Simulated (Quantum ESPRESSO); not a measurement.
# MnRh: spin spirals in supercells

Aim: the energy of flat spin spirals of MnRh that close within a few cells.

Calculated with Quantum ESPRESSO 7.5; LDA; plane waves with GBRV 1.5 LDA potentials, no spin-orbit coupling, flat spiral in a supercell.

This is a report of a sequence of runs, with most program output left out.

### 1. The structure

Symmetry: P4/mmm, No. 123, tetragonal system. The conventional cell has a = 2.779 Å, b = 2.779 Å, c = 3.560 Å, α = 90.00°, β = 90.00°, γ = 90.00°. Nearest to Mn lie 8 Rh at 2.65 Å and 4 Mn at 2.78 Å. Nearest to Rh lie 8 Mn at 2.65 Å and 4 Rh at 2.78 Å. Farther neighbours are not listed.

The cell comes from the Crystallography Open Database.

### 2. Parallel moments, one cell

Contents of pw.in:

```
&CONTROL
  calculation = 'scf'
  prefix = 'pwscf'
  outdir = './tmp'
  pseudo_dir = './pseudo'
  disk_io = 'nowf'
/
&SYSTEM
  ibrav = 0
  nat = 2
  ntyp = 2
  ecutwfc = 34
  ecutrho = 238
  nbnd = 76
  occupations = 'smearing'
  smearing = 'fd'
  degauss = 0.00999582
  noncolin = .true.
  starting_magnetization(1) = 0.2333
  angle1(1) = 90
  angle2(1) = 0
  starting_magnetization(2) = 0
/
&ELECTRONS
  conv_thr = 2d-08
  electron_maxstep = 150
  mixing_beta = 0.3
/
ATOMIC_SPECIES
Mn     54.9380 mn_lda_v1.5.uspp.F.UPF
Rh    102.9055 rh_lda_v1.4.uspp.F.UPF
CELL_PARAMETERS bohr
   5.2514159583    0.0000000000    0.0000000000
   0.0000000000    5.2514159583    0.0000000000
   0.0000000000    0.0000000000    6.7274250037
ATOMIC_POSITIONS crystal
Mn      0.0000000000    0.0000000000    0.0000000000
Rh      0.5000000000    0.5000000000    0.5000000000
K_POINTS automatic
6 12 6 0 0 0
```

Started as:

```
$ OMP_NUM_THREADS=1 mpirun -n 4 pw.x -nk 4 -in pw.in > pw.out
```

Run time: 63 s. Hardware: 4 MPI ranks of Arm Neoverse V2, shared host; peak memory 0.52 GiB.

Spin moment in the atom's sphere by atom:

| atom | x (μB) | y (μB) | z (μB) | size |
| --- | --- | --- | --- | --- |
| Mn1 | 2.93 | 0.00 | 0.00 | 2.93 |
| Rh2 | 0.10 | 0.00 | 0.00 | 0.10 |

Read from the output:

```yaml
smearing_term_ts: 0.1776 eV
magnetization: 3.123, 0, 0 μB
absolute_magnetization: 3.204 μB
final_state: ferromagnetic
```

### 3. One turn in 2 cells along the input cell's b

Neighbouring cells are turned by 180° in the xy plane; the cell holds 4 atoms.

Contents of pw.in:

```
&CONTROL
  calculation = 'scf'
  prefix = 'pwscf'
  outdir = './tmp'
  pseudo_dir = './pseudo'
  disk_io = 'nowf'
/
&SYSTEM
  ibrav = 0
  nat = 4
  ntyp = 4
  ecutwfc = 34
  ecutrho = 238
  nbnd = 110
  occupations = 'smearing'
  smearing = 'fd'
  degauss = 0.00999582
  noncolin = .true.
  starting_magnetization(1) = 0.2333
  angle1(1) = 90
  angle2(1) = 0
  starting_magnetization(2) = 0.2333
  angle1(2) = 90
  angle2(2) = 180
  starting_magnetization(3) = 0
  starting_magnetization(4) = 0
/
&ELECTRONS
  conv_thr = 4d-08
  electron_maxstep = 150
  mixing_beta = 0.3
/
ATOMIC_SPECIES
Mn1    54.9380 mn_lda_v1.5.uspp.F.UPF
Mn2    54.9380 mn_lda_v1.5.uspp.F.UPF
Rh1   102.9055 rh_lda_v1.4.uspp.F.UPF
Rh2   102.9055 rh_lda_v1.4.uspp.F.UPF
CELL_PARAMETERS bohr
   5.2514159583    0.0000000000    0.0000000000
   0.0000000000   10.5028319166    0.0000000000
   0.0000000000    0.0000000000    6.7274250037
ATOMIC_POSITIONS crystal
Mn1     0.0000000000    0.0000000000    0.0000000000
Mn2     0.0000000000    0.5000000000    0.0000000000
Rh1     0.5000000000    0.2500000000    0.5000000000
Rh2     0.5000000000    0.7500000000    0.5000000000
K_POINTS automatic
6 6 6 0 0 0
```

Run time: 2.4 min. Hardware: 4 MPI ranks; peak memory 0.84 GiB.

Spin moment in the atom's sphere by atom:

| atom | x (μB) | y (μB) | z (μB) | size |
| --- | --- | --- | --- | --- |
| Mn1 | 2.97 | 0.00 | 0.00 | 2.97 |
| Mn2 | -2.97 | 0.00 | 0.00 | 2.97 |
| Rh3 | 0.00 | 0.00 | 0.00 | 0.00 |
| Rh4 | 0.00 | 0.00 | 0.00 | 0.00 |

Read from the output:

| Item | Value |
| --- | --- |
| smearing term TS | 0.3070 eV |
| magnetization | 0, 0, 0 μB |
| absolute magnetization | 6.351 μB |
| final state | antiferromagnetic |

### 4. One turn in 3 cells along the input cell's b

Neighbouring cells are turned by 120° in the xy plane; the cell holds 6 atoms.

Contents of pw.in:

```
&CONTROL
  calculation = 'scf'
  prefix = 'pwscf'
  outdir = './tmp'
  pseudo_dir = './pseudo'
  disk_io = 'nowf'
/
&SYSTEM
  ibrav = 0
  nat = 6
  ntyp = 6
  ecutwfc = 34
  ecutrho = 238
  nbnd = 146
  occupations = 'smearing'
  smearing = 'fd'
  degauss = 0.00999582
  noncolin = .true.
  starting_magnetization(1) = 0.2333
  angle1(1) = 90
  angle2(1) = 0
  starting_magnetization(2) = 0.2333
  angle1(2) = 90
  angle2(2) = 120
  starting_magnetization(3) = 0.2333
  angle1(3) = 90
  angle2(3) = -120
  starting_magnetization(4) = 0
  starting_magnetization(5) = 0
  starting_magnetization(6) = 0
/
&ELECTRONS
  conv_thr = 6d-08
  electron_maxstep = 150
  mixing_beta = 0.3
/
ATOMIC_SPECIES
Mn1    54.9380 mn_lda_v1.5.uspp.F.UPF
Mn2    54.9380 mn_lda_v1.5.uspp.F.UPF
Mn3    54.9380 mn_lda_v1.5.uspp.F.UPF
Rh1   102.9055 rh_lda_v1.4.uspp.F.UPF
Rh2   102.9055 rh_lda_v1.4.uspp.F.UPF
Rh3   102.9055 rh_lda_v1.4.uspp.F.UPF
CELL_PARAMETERS bohr
   5.2514159583    0.0000000000    0.0000000000
   0.0000000000   15.7542478749    0.0000000000
   0.0000000000    0.0000000000    6.7274250037
ATOMIC_POSITIONS crystal
Mn1     0.0000000000    0.0000000000    0.0000000000
Mn2     0.0000000000    0.3333333333    0.0000000000
Mn3     0.0000000000    0.6666666667    0.0000000000
Rh1     0.5000000000    0.1666666667    0.5000000000
Rh2     0.5000000000    0.5000000000    0.5000000000
Rh3     0.5000000000    0.8333333333    0.5000000000
K_POINTS automatic
6 4 6 0 0 0
```

Wall time 6.9 min (4 MPI ranks); peak memory 1.4 GiB; 27 min of CPU time.

Spin moment in the atom's sphere by atom:

| atom | x (μB) | y (μB) | z (μB) | size |
| --- | --- | --- | --- | --- |
| Mn1 | 3.01 | 0.00 | 0.00 | 3.01 |
| Mn2 | -1.50 | 2.61 | 0.00 | 3.01 |
| Mn3 | -1.50 | -2.61 | 0.00 | 3.01 |
| Rh4 | 0.02 | 0.04 | 0.00 | 0.05 |
| Rh5 | -0.05 | 0.00 | 0.00 | 0.05 |
| Rh6 | 0.02 | -0.04 | 0.00 | 0.05 |

This step gave:

- smearing term TS: 0.4302 eV
- magnetization: 0, 0, 0 μB
- absolute magnetization: 9.844 μB
- final state: non-collinear

### 5. One turn in 4 cells along the input cell's b

Neighbouring cells are turned by 90° in the xy plane; the cell holds 8 atoms.

Contents of pw.in:

```
&CONTROL
  calculation = 'scf'
  prefix = 'pwscf'
  outdir = './tmp'
  pseudo_dir = './pseudo'
  disk_io = 'nowf'
/
&SYSTEM
  ibrav = 0
  nat = 8
  ntyp = 8
  ecutwfc = 34
  ecutrho = 238
  nbnd = 180
  occupations = 'smearing'
  smearing = 'fd'
  degauss = 0.00999582
  noncolin = .true.
  starting_magnetization(1) = 0.2333
  angle1(1) = 90
  angle2(1) = 0
  starting_magnetization(2) = 0.2333
  angle1(2) = 90
  angle2(2) = 90
  starting_magnetization(3) = 0.2333
  angle1(3) = 90
  angle2(3) = 180
  starting_magnetization(4) = 0.2333
  angle1(4) = 90
  angle2(4) = -90
  starting_magnetization(5) = 0
  starting_magnetization(6) = 0
  starting_magnetization(7) = 0
  starting_magnetization(8) = 0
/
&ELECTRONS
  conv_thr = 8d-08
  electron_maxstep = 150
  mixing_beta = 0.3
/
ATOMIC_SPECIES
Mn1    54.9380 mn_lda_v1.5.uspp.F.UPF
Mn2    54.9380 mn_lda_v1.5.uspp.F.UPF
Mn3    54.9380 mn_lda_v1.5.uspp.F.UPF
Mn4    54.9380 mn_lda_v1.5.uspp.F.UPF
Rh1   102.9055 rh_lda_v1.4.uspp.F.UPF
Rh2   102.9055 rh_lda_v1.4.uspp.F.UPF
Rh3   102.9055 rh_lda_v1.4.uspp.F.UPF
Rh4   102.9055 rh_lda_v1.4.uspp.F.UPF
CELL_PARAMETERS bohr
   5.2514159583    0.0000000000    0.0000000000
   0.0000000000   21.0056638332    0.0000000000
   0.0000000000    0.0000000000    6.7274250037
ATOMIC_POSITIONS crystal
Mn1     0.0000000000    0.0000000000    0.0000000000
Mn2     0.0000000000    0.2500000000    0.0000000000
Mn3     0.0000000000    0.5000000000    0.0000000000
Mn4     0.0000000000    0.7500000000    0.0000000000
Rh1     0.5000000000    0.1250000000    0.5000000000
Rh2     0.5000000000    0.3750000000    0.5000000000
Rh3     0.5000000000    0.6250000000    0.5000000000
Rh4     0.5000000000    0.8750000000    0.5000000000
K_POINTS automatic
6 3 6 0 0 0
```

Wall time 11 min (4 MPI ranks); peak memory 1.7 GiB; 43 min of CPU time.

Read from the output:

| Item | Value |
| --- | --- |
| smearing term TS | 0.5798 eV |
| magnetization | 0, 0, 0 μB |
| absolute magnetization | 13.32 μB |
| final state | non-collinear |
| largest moment | 3.019 μB |

### 6. E(q)

Spirals:

| q along the reciprocal vector | energy less that at q = 0 (meV a seeded atom) | largest site moment (μB) | typed angles kept | CPU time (s) |
| --- | --- | --- | --- | --- |
| 0 | 0 | 2.933 | yes | 249.5 |
| 0.25 | -98.06 | 3.019 | yes | 2584 |
| 0.3333 | -122.6 | 3.01 | yes | 1647 |
| 0.5 | -134.6 | 2.967 | yes | 577.5 |

Table of energy less that at q = 0, self-consistent by path:

| path (Å⁻¹) | energy less that at q = 0, self-consistent (meV a seeded atom) |
| --- | --- |
| 0.000 | 0 |
| 0.565 | -98.1 |
| 0.754 | -123 |
| 1.131 | -135 |

### 7. Outcome

```json
{"lowest point": "q = 0.5 along b*, -135 meV a seeded atom", "highest point": "q = 0, 0 meV a seeded atom"}
```

What this shows: The state at q = 0.5 lies 135 meV a seeded atom under the parallel one, with neighbouring cells opposed. The moment changes by 2.9 % between the spirals. The cell of 4 repeats took 10 times the CPU time of the single cell, though its mesh is shorter in proportion. Here b and b* are vectors of the cell in the input, which need not be the conventional cell, and only this direction was probed. The mesh is coarse, so differences of some ten meV can be noise in a metal. Energies are free energies at an electronic temperature of 1580 K, which lowers moments and differences where the moments are itinerant. The cutoff lies under the 40 Ry that these files are usually run at.

[Logs and program files are shortened in this print: banners, set-up blocks, solver, clock and traceback lines can be left out without a mark of their own.]

[Logs are printed without paths, hosts, clocks, repeated set-up lines and the standing remarks that a program may print on its own settings, such as how far it seeks lower states.]

[Hosts, paths, dates, database ids (printed as entryN), source tags and the programs' standing remarks are cut or masked in the printed files.]

[Where a cell is said to come from a database of computed structures, the database is the Materials Project.]
